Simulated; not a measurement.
# Charge state +1 of Ag_Al in AlN (P6_3mc), part 2 of 2

One charge state (+1) of a substitutional impurity in AlN (P6_3mc), run in a cell of 72 host atoms with 1 Al taken out and 1 Ag put in.

Plane-wave PAW DFT, r2SCAN; relaxation and single points of a defect supercell at fixed charge in a uniform background.

So far: Set-up; Geometry, r2SCAN.

## (2) Geometry, r2SCAN (continued)

Level of this step: plane-wave PAW DFT, r2SCAN; relaxation of all atoms of a defect supercell at fixed charge in a uniform background; PAW set soft_1.

Step by step:

| step | energy less that of the first step (eV) | largest force component (eV/Å) |
| --- | --- | --- |
| 1 | 0.0000 | 5.1046 |
| 2 | -2.9131 | 2.0988 |
| 3 | -3.7105 | 0.6164 |
| 4 | -3.7524 | 0.1047 |
| 5 | -3.7538 | 0.0811 |
| 6 | -3.7555 | 0.0044 |
| 7 | -3.7555 | 0.0044 |

The atoms that moved most (Å, from the sites as typed, ahead of the random displacement, the mean shift of all atoms taken out):

| atom | dx | dy | dz | length |
| --- | --- | --- | --- | --- |
| N35 | 0.185 | -0.107 | -0.084 | 0.229 |
| N40 | 0.002 | -0.002 | 0.222 | 0.222 |
| N43 | -0.007 | 0.202 | -0.082 | 0.218 |
| N11 | -0.178 | -0.094 | -0.081 | 0.217 |
| Al33 | 0.023 | -0.013 | -0.072 | 0.076 |
| Al41 | -0.001 | 0.019 | -0.069 | 0.072 |
| Al9 | -0.017 | -0.008 | -0.069 | 0.072 |
| Al37 | 0.041 | -0.024 | 0.044 | 0.065 |

The largest force component ends at 0.0044 eV/Å, within the tolerance of 0.02 eV/Å. The energy fell by 3.76 eV, counted from the randomly displaced start.

Neighbours of Ag34 at the end:

| atom | distance (Å) |
| --- | --- |
| N35 | 2.102 |
| N11 | 2.110 |
| N43 | 2.111 |
| N40 | 2.125 |
| N36 | 3.064 |
| Al37 | 3.126 |
| Al33 | 3.131 |
| Al45 | 3.136 |
| Al9 | 3.137 |
| Al41 | 3.137 |
| Al13 | 3.137 |
| Al58 | 3.139 |
| Al26 | 3.140 |
| Al66 | 3.149 |
| Al2 | 3.150 |
| Al42 | 3.158 |

## (3) Levels and charges at this geometry

The relaxed structure is kept and the sampling changed to a 2×2×2 shifted mesh. This run also reports how far each state near the gap is spread, and the spin density at the nuclei.

The sampling is now a 2×2×2 shifted mesh.

The input, qp1_M3.point/input.yaml:

```yaml
crystal:
  checkpoint: "../qp1_M3.relax.run"
  host: checkpoint
total_charge: 1
basis:
  ecutwfc: 500
  xc_grid: 2
hamiltonian:
  xc: r2scan
  pseudopotentials: { kind: paw, paw: { folder: soft_1 } }
kpoints:
  mp_grid: { grid: [2, 2, 2], shift: [0.5, 0.5, 0.5] }
magnetization:
  spin_polarized: true
  initial_magnetization: 3
  spin_locking: { lock_magnetization: hard }
scf:
  occupations: { method: fermi_dirac, width: 0.01 }
  max_iter: 60
output:
  forces: true
  eigenvalues: true
  charged_corrections:
    epsilon: [4.49, 4.49, 4.72]
    static_epsilon: [8.15, 8.15, 9.65]
    defect_position: [0.444444, 0.555556, 0.499602]
  eigenstates: { localisation: true }
  populations: true
  efg: {}
checkpoint:
  read: "../qp1_M3.relax.run"
  write: "../qp1_M3.point.run"
  compress: false
  write_wavefunctions: false
  write_every: 100000
```

The run is started by

```bash
$ dft run input.yaml --threads 4 --pin off --max-ram 15073MiB --backend cpu --events-out ev --progress --plain --runs-dir out
```

Numbers of over 12 decimals in the logs are rounded to 6 here.

The program printed:

```text
[...]
crystal.checkpoint: the structure is that of <dir>, a `relax` run, at its step 7: its result, under r2scan at a charge of 1 e; 72 atoms read, 0 with a starting moment; crystal.structure_sha256 for this input is
Ag: output.efg is read without spin–orbit coupling, which moves field gradients at and beside such atoms by some per cent and up to a factor of two; PAW files take it under magnetization.noncollinear and magnetization.spin_orbit
[...]
Crystal: 72 atoms, lattice volume = 748.907 Å³
Basis set: ecut = 500 eV, 18913 PW (Γ), exchange–correlation on 144×144×150 points (8 copies of the dense FFT grid, shifted against one another)
Bands: 225, of which v1, the nominal top of the filled ones, is band 152 counted from 1 (151 counted from 0)
Symmetry: 1 space group operations
[...]
k-points: 4 of 8 (time reversal used)
[...]
Stability of the state it starts from, as read at its close in the collinear treatment: not read, because the mixer in use, unlike msr1, does not test its closes by its own steps (another_mixer); its run was given moments
Starting moments: Σ|m| = 3 μB on 72 of 72 sites; this step starts from the density that it was given
[...]
SCF iter   9: F=-40488.692392 eV  HF=-40488.692392 eV  |F-HF|=1.13e-8  |Δ(HF+E_count)|=   3.30e-7  Δρ=1.99e-6 (↑1.76e-6 ↓1.99e-6)  dr2=7.63e-8  dr2_τ=7.56e-10  dr2_m=1.04e-9  M=3.000 μB ∫|m|=3.178 μB  ethr=3.30e-11  ⟨swp⟩=5.0  Hψ=7178  notcnv=0
SCF 1 converged in 9 iterations: F = -40488.692392 eV  dr2 = 7.63e-8
[...]
this state was not tested for a lower state beside it, because the mixer in use, unlike msr1, does not test its closes by its own steps (another_mixer; see scf.mixing.algorithm and scf.lower_state_search)
SCF converged after 9 iterations
Magnetization: 3.0000 μB (153.0000 up, 150.0000 down)
Absolute magnetization: 3.1824 μB (∫|ρ↑−ρ↓|, with the PAW one-centre terms)
[...]
Per-site moments (μB) at R_I (Å): [(2.0184836077179445e-5, 0.776466), (0.000790611, 0.769563), (0.00131796, 0.774100), [... 69 left out ...]
Free energy (F): -40488.692392 eV
[...]
Internal energy: -40488.692392 eV  (E = F + TS)
E sigma→0 (E₀):  -40488.692392 eV
Fermi energy:    7.516052 (↑ 9.841419, ↓ 7.389388) eV
[...]
--- Forces (eV/Å), atoms counted from 1 ---
  atom   1  Al     0.02593308    -0.01190292    -0.03516652
  atom   2  Al     0.13373185     0.05683417     0.05282900
  [... 6 atoms left out ...]
  atom   9  Al     0.00704013    -0.03485908    -0.02700836
  [... 1 atom left out ...]
  atom  11  N     -0.03822621    -0.09096461     0.00380546
  [... 1 atom left out ...]
  atom  13  Al     0.02386209    -0.01270517    -0.00327466
  [... 20 atoms left out ...]
  atom  34  Ag    -0.04503326     0.02584774    -0.00192416
  atom  35  N      0.08512009    -0.05068162     0.01658989
  atom  36  N     -0.03931410     0.03133677     0.03115645
  atom  37  Al     0.04121861    -0.01980833    -0.02681874
  [... 2 atoms left out ...]
  atom  40  N     -0.03238876     0.02657519     0.05677329
  atom  41  Al     0.03509828     0.00081955    -0.03503359
  [... 1 atom left out ...]
  atom  43  N      0.05040454     0.06864788     0.00544517
  [... 29 atoms left out ...]
  max |Σ_I F_I| component: 3.06e-2 eV/Å
--- PAW observables at the nuclei: V_zz in 10²¹ V/m², potentials from the cell's mean, atoms counted from 1 ---
  [... 16 lines on atoms farther from the defect left out ...]
  atom   9  Al V_zz =    +1.433867   η = 0.2832   by run symmetry: allowed
            electrostatic potential = -1231.152972 V   contact ρ = 10108.196249 e/Å³   contact ρ_s (e/Å³): all electrons -0.085325, valence -0.083039
  [... 2 lines on atoms farther from the defect left out ...]
  atom  11  N  V_zz =    +7.532269   η = 0.0250   by run symmetry: allowed
[...]
atom  13  Al V_zz =    +1.030902   η = 0.0368   by run symmetry: allowed
[...]
atom  34  Ag V_zz =    -1.002103   η = 0.3638   by run symmetry: allowed
[...]
atom  35  N  V_zz =    +7.486293   η = 0.0290   by run symmetry: allowed
[...]
atom  36  N  V_zz =    +0.273718   η = 0.1131   by run symmetry: allowed
[...]
atom  37  Al V_zz =    +0.964680   η = 0.1139   by run symmetry: allowed
[...]
atom  40  N  V_zz =    +6.952651   η = 0.0031   by run symmetry: allowed
[...]
atom  41  Al V_zz =    +1.419535   η = 0.2933   by run symmetry: allowed
[...]
atom  43  N  V_zz =    +7.531089   η = 0.0253   by run symmetry: allowed
[...]
F Makov-Payne    = n/a  (the rows are of the electrons' constant alone; dft place-levels tells what screens the charge)
[...]
--- Band table (eV; the first three rows and the last of 8) ---
[...]
[... further k-points left out ...]
--- Löwdin populations: 72 sites ---
  site symbol       q [e]    m [muB]
     0     Al      1.8520    -0.0002
     1     Al      1.8740    -0.0088
  [... 6 atoms left out ...]
     8     Al      1.8700    -0.0114
  [... 1 atom left out ...]
    10      N      5.9086     0.5589
  [... 1 atom left out ...]
    12     Al      1.8727    -0.0111
  [... 20 atoms left out ...]
    33     Ag     17.8424     0.4508
    34      N      5.9074     0.5612
    35      N      6.0578     0.0336
    36     Al      1.8734    -0.0110
  [... 2 atoms left out ...]
    39      N      5.9262     0.5019
    40     Al      1.8700    -0.0114
  [... 1 atom left out ...]
    42      N      5.9091     0.5581
  [... 29 atoms left out ...]
  spilling = 0.007989 (of n_electrons = 303.000000)
```

It took 3.6 min on 4 threads of Arm Neoverse V1, shared host; peak memory 4.7 GiB; 14 min of CPU time.

Under r2SCAN at a 2×2×2 shifted mesh the largest force component on this structure is 0.14 eV/Å, so it isn't at rest in these settings.

States next to the filling edge at the first k-point, on the run's own zero (eigenstates.tsv). The participation number counts the atoms that a state is spread over, of 72; bands count from 0.

| spin | band | energy (eV) | occupation | participation | largest share on | share |
| --- | --- | --- | --- | --- | --- | --- |
| down | 144 | 6.572 | 1.00 | 41.6 | N39 | 0.05 |
| down | 145 | 6.633 | 1.00 | 39.2 | N43 | 0.06 |
| down | 146 | 6.741 | 1.00 | 39.8 | N63 | 0.05 |
| down | 147 | 6.753 | 1.00 | 40.6 | N36 | 0.06 |
| down | 148 | 6.841 | 1.00 | 39.9 | N28 | 0.05 |
| down | 149 | 6.907 | 1.00 | 41.0 | N20 | 0.04 |
| down | 150 | 7.860 | 0.00 | 6.5 | Ag34 | 0.24 |
| down | 151 | 8.163 | 0.00 | 6.9 | N35 | 0.24 |
| down | 152 | 8.264 | 0.00 | 6.2 | N40 | 0.31 |
| down | 153 | 13.164 | 0.00 | 65.1 | Al18 | 0.03 |
| down | 154 | 13.218 | 0.00 | 64.3 | Al53 | 0.03 |
| up | 147 | 6.672 | 1.00 | 35.0 | N55 | 0.06 |
| up | 148 | 6.732 | 1.00 | 34.7 | Ag34 | 0.07 |
| up | 149 | 6.804 | 1.00 | 39.5 | N63 | 0.05 |
| up | 150 | 6.906 | 1.00 | 37.6 | N4 | 0.05 |
| up | 151 | 6.994 | 1.00 | 11.2 | N35 | 0.18 |
| up | 152 | 7.171 | 1.00 | 10.9 | N40 | 0.22 |
| up | 153 | 12.955 | 0.00 | 28.1 | Ag34 | 0.13 |
| up | 154 | 13.150 | 0.00 | 64.8 | Al18 | 0.03 |
| up | 155 | 13.210 | 0.00 | 65.1 | Al45 | 0.03 |
| up | 156 | 13.402 | 0.00 | 62.5 | Al18 | 0.03 |
| up | 157 | 13.497 | 0.00 | 64.0 | Al61 | 0.03 |

Under r2SCAN at the first k-point of a 2×2×2 shifted mesh, the highest filled state is spin up, spread over 11 of 72 atoms, and the lowest empty one, 0.69 eV above it, is spin down, spread over 6 of 72 atoms.

Valence electrons by atom (Löwdin), nearest atoms first, with the excess over far atoms of the same element, which can also hold differences between inequivalent host sites (the log counts sites from 0):

| atom | distance from the centre (Å) | electrons | excess |
| --- | --- | --- | --- |
| Ag34 | 0.01 | 17.842 | - |
| N11 | 2.10 | 5.909 | -0.152 |
| N43 | 2.11 | 5.909 | -0.152 |
| N35 | 2.11 | 5.907 | -0.153 |
| N40 | 2.13 | 5.926 | -0.134 |
| N36 | 3.06 | 6.058 | -0.003 |
| Al9 | 3.13 | 1.870 | 0.017 |
| Al13 | 3.13 | 1.873 | 0.019 |

The largest moments in the atoms' spheres: Ag34 0.50, N35 0.38, N11 0.38, N43 0.38, N40 0.34, N59 0.06 μB.

Contact couplings A = (2/3) μ0 ge μB gN μN ρs / (2S h), for each element's most abundant magnetic isotope:

| atom | isotope | distance from the centre (Å) | contact spin density (e/Å³) | A (MHz) |
| --- | --- | --- | --- | --- |
| Ag34 | 107Ag | 0.01 | -7.59 | 68.2 |
| N11 | 14N | 2.10 | 0.572 | 9.1 |
| N43 | 14N | 2.11 | 0.571 | 9.1 |
| N35 | 14N | 2.11 | 0.566 | 9.0 |
| N40 | 14N | 2.13 | 0.525 | 8.4 |
| Al9 | 27Al | 3.13 | -0.0853 | -4.9 |
| Al41 | 27Al | 3.13 | -0.0853 | -4.9 |
| Al33 | 27Al | 3.14 | -0.0845 | -4.9 |
| Al13 | 27Al | 3.13 | -0.0773 | -4.4 |
| Al37 | 27Al | 3.13 | -0.0772 | -4.4 |

From the caveats of place-levels on the r2SCAN run of this state at a 2×2×2 shifted mesh, each cut to its opening words:

- charge +1 (3 μB): its displacements don't fall off away from the defect: farther atoms stand 0.013 Å off the host's places
- charge +1 (3 μB): flagged: stability check not made

## (4) Outcome

| Property | Result |
| --- | --- |
| charge | +1 |
| total moment | 3.00 μB, locked in the input |
| energy gained in the first finished relaxation of this state as set up | 3.76 eV, from the randomly displaced start |
| largest displacement from the ideal sites | 0.23 Å |
| neighbours of Ag34 | N 2.10, N 2.11, N 2.11, N 2.13, N 3.06, Al 3.13, Al 3.13, Al 3.14, Al 3.14, Al 3.14, Al 3.14, Al 3.14, Al 3.14, Al 3.15 Å |
| correction by place-levels, image charge and alignment (r2SCAN) | 0.48 eV |
| move of Ag34 off its site | 0.01 Å |
| highest filled state at the first k-point | spin up, spread over 11 of 72 atoms |
| lowest empty state at the first k-point | 0.69 eV above it, spin down, spread over 6 of 72 atoms |
| largest moment in an atom's sphere | 0.50 μB on Ag34 |
| largest contact hyperfine coupling | 68 MHz (107Ag, Ag34) |

In words: At charge +1 the cell relaxes by 3.76 eV from its start (a figure that depends in part on that start) in its first finished relaxation; after the last one (r2SCAN) atoms stand up to 0.23 Å from the ideal sites; at the first k-point the highest filled state is spread over 11 of 72 atoms and the lowest empty one lies 0.69 eV above it. place-levels (r2SCAN) holds charge +1 at 3 μB (lowest) and 1 μB (0.15 eV over the lowest), and puts (+1/0) at 0.62 eV above the valence top, with a gap of 4.88 eV. The energy fell by 3.756 eV from the randomly displaced start; against the sites as typed, N35 ends farthest off, by 0.23 Å, once the mean shift is taken out. Against a neutral run at the same places, place-levels reads the difference in charge as narrow (1.08 Å where it is widest against the cell, wide from 1.40 Å); the carrier so read can be that of either run. Keep in mind: r2SCAN makes the gap too small and tends to spread out bound carriers; spin–orbit coupling, which can matter with heavy atoms, is left out; force components of up to 0.14 eV/Å remain in a run at the final settings.

[Logs are printed without paths, hosts, clocks, repeated set-up lines and the standing remarks that a program may print on its own settings, such as how far it seeks lower states.]

[Hosts, paths, dates, database ids (printed as entryN), source tags and the programs' standing remarks are cut or masked in the printed files.]

[A defect's name tells the site on which it was built; relaxed atoms can leave that site.]

[For some hosts the program warned that the k-mesh of the response run may be too coarse for force constants and the static dielectric constant; such warnings are not shown here.]
